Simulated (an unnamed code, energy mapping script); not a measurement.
**CrP2S7 monolayer: energy mapping under PBE+U (3.5 eV)**

How strongly do the moments of CrP2S7 monolayer couple under PBE+U (3.5 eV)? The plan is to run several orders and fit a Heisenberg model.

Main program and level: unnamed code; PBE with U = 3.5 eV on Cr d, ortho-atomic projectors; plane waves, U on orthogonalised atomic orbitals unless named otherwise, collinear spin, no spin–orbit coupling.

## (1) Set-up

The cell holds 10 atoms: 1 Cr, 7 S and 2 P. Cell: a = 6.393 Å, b = 6.393 Å, c = 18.520 Å, α = 90.0°, β = 90.0°, γ = 95.7°. It derives from CrP2S7. one layer cut from the bulk crystal, unrelaxed, 15 A of vacuum. Vacuum lies along c.

The cell comes from a database of computed structures, and need not be the one that the compound takes in experiment.

A Hubbard U penalises fractional filling of the shell. It raises the cost of virtual hops to the neighbours, so couplings that rest on such hops usually weaken.

## (2) Probe run

One run in the crystal's own cell, under PBE with U = 3.15 eV on Cr d, ortho-atomic projectors, shows which elements keep a moment. Transition or f elements with 0.3 μB or more enter the spin model; moments induced on other atoms do not.

The input, input.yaml:

```yaml
crystal:
  lattice:
    - [6.392835054, 5.0e-09, 0.0]
    - [-0.640413, 6.360676946, 0.0]
    - [0.0, 0.0, 18.519958]
  atoms:
    - { symbol: Cr, position: [0.506891, 0.493109, 0.5], spin: 3.0 }
    - { symbol: S, position: [0.505147, 0.164364, 0.559537] }
    - { symbol: S, position: [0.209527, 0.547989, 0.576631] }
    - { symbol: S, position: [0.343746, 0.289627, 0.404969] }
    - { symbol: S, position: [0.710373, 0.656254, 0.595031] }
    - { symbol: S, position: [0.452011, 0.790473, 0.423369] }
    - { symbol: S, position: [0.835636, 0.494853, 0.440463] }
    - { symbol: P, position: [0.962503, 0.660889, 0.52683] }
    - { symbol: S, position: [0.015556, 0.984444, 0.5] }
    - { symbol: P, position: [0.339111, 0.037497, 0.47317] }
magnetization:
  spin_polarized: true
kpoints:
  mp_grid: { grid: [4, 4, 1] }
hamiltonian:
  xc: pbe
  hubbard:
    sites: [{ species: Cr, l: d, u_eff: 3.15 }]
    projectors: ortho-atomic
scf:
  occupations: { method: fermi_dirac, width: 0.05 }
output:
  eigenvalues: true
```

On the command line:

```bash
$ dft run input.yaml --threads 4 --pin off --max-ram 8192MiB --backend cpu --events-out ev --progress --plain --runs-dir out
```

Numbers of over 12 decimals in the logs are rounded to 6 here.

Log:

```text
Engine: dft, aarch64-unknown-linux-gnu
Pseudopotentials: kind: paw
Pseudopotential: Cr, paw, valence charge 14, recommended cutoff 420 eV (normal), Cr.paw
Pseudopotential: S, paw, valence charge 6, recommended cutoff 420 eV (normal), S.paw
Pseudopotential: P, paw, valence charge 5, recommended cutoff 420 eV (normal), P.paw
Functional definition: PBE
  parameter kappa = 0.804
  parameter beta = 0.066725
  exchange = pbe_x(kappa = kappa, mu = beta*pi^2/3)
  correlation = pbe_c(beta = beta)
Crystal: 10 atoms, lattice volume = 753.073 Å³
Basis set: ecut = 420 eV, 14729 PW (Γ)
Bands: 45, of which v1, the nominal top of the filled ones, is band 33 counted from 1 (32 counted from 0)
Symmetry: 2 space group operations
Space group: C2 (ITA 5), of the structure as read, at distance tolerance 9.1e-5 Å
Magnetic group: BNS 5.13 (UNI 20), of the structure as read, at distance tolerance 9.1e-5 Å
k-points: 7 of 16 (time reversal used)
Non-local potential: Cr, projectors of the file, l = 0: 3, l = 1: 2, l = 2: 3, l = 3: 1
Non-local potential: S, projectors of the file, l = 0: 2, l = 1: 2, l = 2: 2
Non-local potential: P, projectors of the file, l = 0: 2, l = 1: 2, l = 2: 2
PAW form: soft (Blöchl's): semilocal exchange-correlation on the pseudo side does not see the compensation charge
PAW one-centre angular grid: Cr, 590 points (default); XC on 64 Gauss nodes
PAW one-centre angular grid: S, 110 points (default); XC on 64 Gauss nodes
PAW one-centre angular grid: P, 110 points (default); XC on 64 Gauss nodes
Initial density: superposition of atomic densities (neutral atoms: chi_scale 0, normalization atom)
Starting moments: Σ|m| = 3 μB on 1 of 10 sites
Initial wavefunctions: pseudopotential atomic-orbital guess
Functional: x = pbe(κ = 0.804, μ = 0.219515), c = pbe(β = 0.066725)
SCF iter   1: F=—  HF=-11207.403404 eV  |F-HF|=—  |Δ(HF+E_count)|=         —  Δρ=3.99e-2 (↑3.99e-2 ↓1.68e-2)  dr2=2.75e1  dr2_m=1.63e0  M=2.000 μB ∫|m|=2.661 μB  β_m=0.30  ethr=3.10e-3  ⟨swp⟩=11.7  Hψ=3537  notcnv=0
preconditioner: auto → none  [metal: Δε(μ)=0.062 eV  Ē_g=9.905 eV  σ=0.050 eV  W_gap=0.30  n_scr=74 (ndim 8)  ℏωp=10.3 eV  f_vac=0.654  D(μ)=4.62/eV (n_scr^D=18)  sad-step TF]
SCF iter   2: F=—  HF=-11204.430844 eV  |F-HF|=—  |Δ(HF+E_count)|=    2.97e0  Δρ=1.80e-2 (↑1.80e-2 ↓1.04e-2)  dr2=5.67e0  dr2_m=3.61e-1  M=2.237 μB ∫|m|=4.228 μB  β_m=1.00  ethr=3.10e-3  ⟨swp⟩=3.6  Hψ=1529  notcnv=0  defer=77
SCF iter   3: F=—  HF=-11204.140893 eV  |F-HF|=—  |Δ(HF+E_count)|=   2.90e-1  Δρ=1.22e-2 (↑1.22e-2 ↓5.81e-3)  dr2=2.49e0  dr2_m=1.78e-1  M=2.000 μB ∫|m|=3.879 μB  β_m=0.30  ethr=3.10e-3  ⟨swp⟩=3.6  Hψ=1476  notcnv=0  defer=60
[...]
SCF iter  14: F=—  HF=-11204.125144 eV  |F-HF|=—  |Δ(HF+E_count)|=   5.64e-6  Δρ=5.19e-5 (↑5.19e-5 ↓1.59e-5)  dr2=1.54e-5  dr2_m=7.50e-6  M=2.003 μB ∫|m|=4.315 μB  β_m=0.62  ethr=1.39e-7  ⟨swp⟩=2.3  Hψ=880  notcnv=0  defer=72
SCF iter  15: F=—  HF=-11204.125148 eV  |F-HF|=—  |Δ(HF+E_count)|=   3.88e-6  Δρ=7.82e-6 (↑7.48e-6 ↓7.82e-6)  dr2=3.53e-6  dr2_m=1.11e-7  M=2.003 μB ∫|m|=4.313 μB  β_m=0.51  ethr=2.33e-8  ⟨swp⟩=2.5  Hψ=984  notcnv=0  defer=72
SCF iter  16: F=—  HF=-11204.125147 eV  |F-HF|=—  |Δ(HF+E_count)|=   6.99e-7  Δρ=2.93e-6 (↑2.93e-6 ↓2.36e-6)  dr2=1.92e-7  dr2_m=2.45e-8  M=2.003 μB ∫|m|=4.313 μB  β_m=0.54  ethr=5.35e-9  ⟨swp⟩=2.0  Hψ=863  notcnv=0  defer=72
SCF iter  17: F=—  HF=-11204.125147 eV  |F-HF|=—  |Δ(HF+E_count)|=   5.18e-8  Δρ=3.27e-6 (↑3.27e-6 ↓1.05e-6)  dr2=1.81e-7  dr2_m=2.08e-8  M=2.003 μB ∫|m|=4.313 μB  β_m=0.47  ethr=1.52e-10  ⟨swp⟩=13.2  Hψ=2450  notcnv=0
SCF iter  18: F=-11204.125147 eV  HF=-11204.125147 eV  |F-HF|=1.60e-8  |Δ(HF+E_count)|=   3.69e-9  Δρ=1.15e-6 (↑1.15e-6 ↓6.48e-7)  dr2=2.70e-8  dr2_m=3.24e-9  M=2.003 μB ∫|m|=4.313 μB  ethr=1.52e-10  ⟨swp⟩=1.4  Hψ=1515  notcnv=0
SCF 1 converged in 18 iterations: F = -11204.125147 eV  dr2 = 2.70e-8
[...]
SCF converged after 18 iterations
Magnetization: 2.0028 μB (34.0014 up, 31.9986 down)
Absolute magnetization: 4.3115 μB (∫|ρ↑−ρ↓|, with the PAW one-centre terms)
Spin contamination: 0.8530 ħ² per cell (⟨S²⟩ above its minimum at these occupations)
Per-site moments (μB) at R_I (Å): [(2.710174, 0.976640), (-0.120420, 0.842390), (-0.083866, 0.834613), (-0.085239, 0.843828), (-0.085239, 0.843828), (-0.083866, 0.834613), (-0.120420, 0.842390), (0.013187, 0.834613), (-0.037502, 0.875025), (0.013187, 0.834613)]
Free energy (F): -11204.125147 eV
Harris-Foulkes:  -11204.125147 eV  (|F-HF|=1.60e-8)
Internal energy: -11204.089757 eV  (E = F + TS)
E sigma→0 (E₀):  -11204.107452 eV
Entropy (-TS):   -0.035390 eV (-3.539 meV/atom)
Fermi energy:    -3.160550 eV
--- Per-component energies (eV) ---
  E_band       = -921.989704
  E_kinetic    = 1232.459094
  E_local      = -21890.317781  (includes V_loc(G=0)·N_el)
  E_nonlocal   = 346.992870
  E_hartree    = 10295.536139
  E_xc         = -940.345955
  E_vxc        = -908.440087  (∫ρ·V_xc dr)
  E_hubbard    = 2.000134  (on-site DFT+U / exact-exchange correction)
  E_vhub       = -3.474769  (the Hubbard potential's part of the band-sum identity)
  E_paw        = -6536.852391  (= ΣΔE_a)
  E_vpaw       = -290.282003  (= ΣTr[D̂ρ^β])
  E_aug_tail   = 0.000395  (compensation charges beyond the density's cutoff)
  E_ewald      = 6286.437737
  E_smearing   = -0.035390  (= −TS)
  E_closure    = 0.000000  (closes the sum)
  Σ components = -11204.125147   (vs F -11204.125147, Δ=0.00e0)
--- Band table (eV; the first three rows and the last of 14) ---
  k-point 0 ↑: bands = [... 29 lower, -3.8380, -3.6968, -3.6037, -3.5712, -3.1040, -3.0512, -0.9534, -0.6915, ... 8 higher]
  k-point 1 ↑: bands = [... 29 lower, -3.9354, -3.7636, -3.6527, -3.5097, -3.2462, -3.0289, -1.1557, -0.7039, ... 8 higher]
  k-point 2 ↑: bands = [... 29 lower, -4.0290, -3.8218, -3.5311, -3.5256, -3.3346, -2.9939, -1.3547, -0.7059, ... 8 higher]
  k-point 6 ↓: bands = [... 29 lower, -3.6892, -3.6596, -3.5947, -0.4911, -0.1483, 0.1766, 0.2886, 0.3030, ... 8 higher]
Occupation matrices written to <dir>
```

Wall time 20 s (4 threads of Arm Neoverse V1, shared host); peak memory 1.3 GiB.

Spin moment in the sphere by atom:

```
atom  spin moment in the sphere (μB)
 Cr1                            2.71
  S2                           -0.12
  S3                           -0.08
  S4                           -0.09
  S5                           -0.09
  S6                           -0.08
  S7                           -0.12
  P8                            0.01
  S9                           -0.04
 P10                            0.01
```

The run ends ferromagnetic; Cr carries the moments.

## (3) A run to fix the orbital filling

A corrected shell can settle in several orbital fillings. One parallel run, with an occupation width a fifth wider than the orders use, therefore is to supply the occupation matrices. All orders start from them.

Edit input.yaml of step 2 so:

```diff
@@ -19,3 +19,3 @@
 kpoints:
-  mp_grid: { grid: [4, 4, 1] }
+  mp_grid: { grid: [6, 6, 1] }
 hamiltonian:
@@ -23,6 +23,6 @@
   hubbard:
-    sites: [{ species: Cr, l: d, u_eff: 3.15 }]
+    sites: [{ species: Cr, l: d, u_eff: 3.5 }]
     projectors: ortho-atomic
 scf:
-  occupations: { method: fermi_dirac, width: 0.05 }
+  occupations: { method: fermi_dirac, width: 0.06 }
 output:
```

Log:

```text
[...]
Crystal: 10 atoms, lattice volume = 753.073 Å³
Basis set: ecut = 420 eV, 14729 PW (Γ)
Bands: 45, of which v1, the nominal top of the filled ones, is band 33 counted from 1 (32 counted from 0)
Symmetry: 2 space group operations
[...]
k-points: 13 of 36 (time reversal used)
[...]
Starting moments: Σ|m| = 3 μB on 1 of 10 sites
[...]
SCF iter   1: F=—  HF=-11207.057347 eV  |F-HF|=—  |Δ(HF+E_count)|=         —  Δρ=3.91e-2 (↑3.91e-2 ↓1.68e-2)  dr2=2.68e1  dr2_m=1.53e0  M=2.000 μB ∫|m|=2.721 μB  β_m=0.30  ethr=3.10e-3  ⟨swp⟩=11.0  Hψ=6504  notcnv=0  defer=1
[...]
SCF iter  18: F=-11203.913963 eV  HF=-11203.913963 eV  |F-HF|=7.81e-9  |Δ(HF+E_count)|=   1.62e-8  Δρ=1.13e-6 (↑1.13e-6 ↓9.17e-7)  dr2=2.13e-8  dr2_m=4.57e-9  M=2.010 μB ∫|m|=4.411 μB  ethr=1.52e-10  ⟨swp⟩=12.4  Hψ=3974  notcnv=0
SCF 1 converged in 18 iterations: F = -11203.913963 eV  dr2 = 2.13e-8
[...]
SCF converged after 18 iterations
Magnetization: 2.0096 μB (34.0048 up, 31.9952 down)
Absolute magnetization: 4.4098 μB (∫|ρ↑−ρ↓|, with the PAW one-centre terms)
[...]
Per-site moments (μB) at R_I (Å): [(2.756301, 0.976640), (-0.124119, 0.842390), (-0.086836, 0.834613), (-0.090042, 0.843828), (-0.090042, 0.843828), (-0.086836, 0.834613), (-0.124119, 0.842390), (0.013035, 0.834613), (-0.039165, 0.875025), (0.013035, 0.834613)]
Free energy (F): -11203.913963 eV
[...]
Internal energy: -11203.860102 eV  (E = F + TS)
E sigma→0 (E₀):  -11203.887033 eV
Entropy (-TS):   -0.053861 eV (-5.386 meV/atom)
Fermi energy:    -3.173801 eV
[...]
--- Band table (eV; the first three rows and the last of 26) ---
  k-point 0 ↑: bands = [... 29 lower, -3.8553, -3.6991, -3.6055, -3.5717, -3.1226, -3.0587, -0.9601, -0.7028, ... 8 higher]
  k-point 1 ↑: bands = [... 29 lower, -3.8413, -3.7736, -3.6688, -3.5261, -3.2080, -3.0502, -1.0621, -0.7105, ... 8 higher]
  k-point 2 ↑: bands = [... 29 lower, -4.0266, -3.7712, -3.6289, -3.5371, -3.2955, -3.0303, -1.2650, -0.7160, ... 8 higher]
  k-point 12 ↓: bands = [... 29 lower, -3.6901, -3.6646, -3.5952, -0.4837, -0.0928, 0.2510, 0.3936, 0.4341, ... 8 higher]
Occupation matrices written to <dir>
```

Elapsed: 39 s, on 4 threads; peak memory 1.6 GiB; 2.5 min of CPU time.

Read from the output:

| Property | Result |
| --- | --- |
| final state | ferromagnetic |
| electrons in the corrected shells | 4.738 e |
| largest moment | 2.756 μB |

(Part 1 of 3 ends here.)

[Logs and program files are shortened in this print: banners, set-up blocks, solver, clock and traceback lines can be left out without a mark of their own.]

[Logs are printed without paths, hosts, clocks, repeated set-up lines and the standing remarks that a program may print on its own settings, such as how far it seeks lower states.]

[Hosts, paths, dates, database ids (printed as entryN), source tags and the programs' standing remarks are cut or masked in the printed files.]

[Where a cell is said to come from a database of computed structures, the database is the Materials Project.]
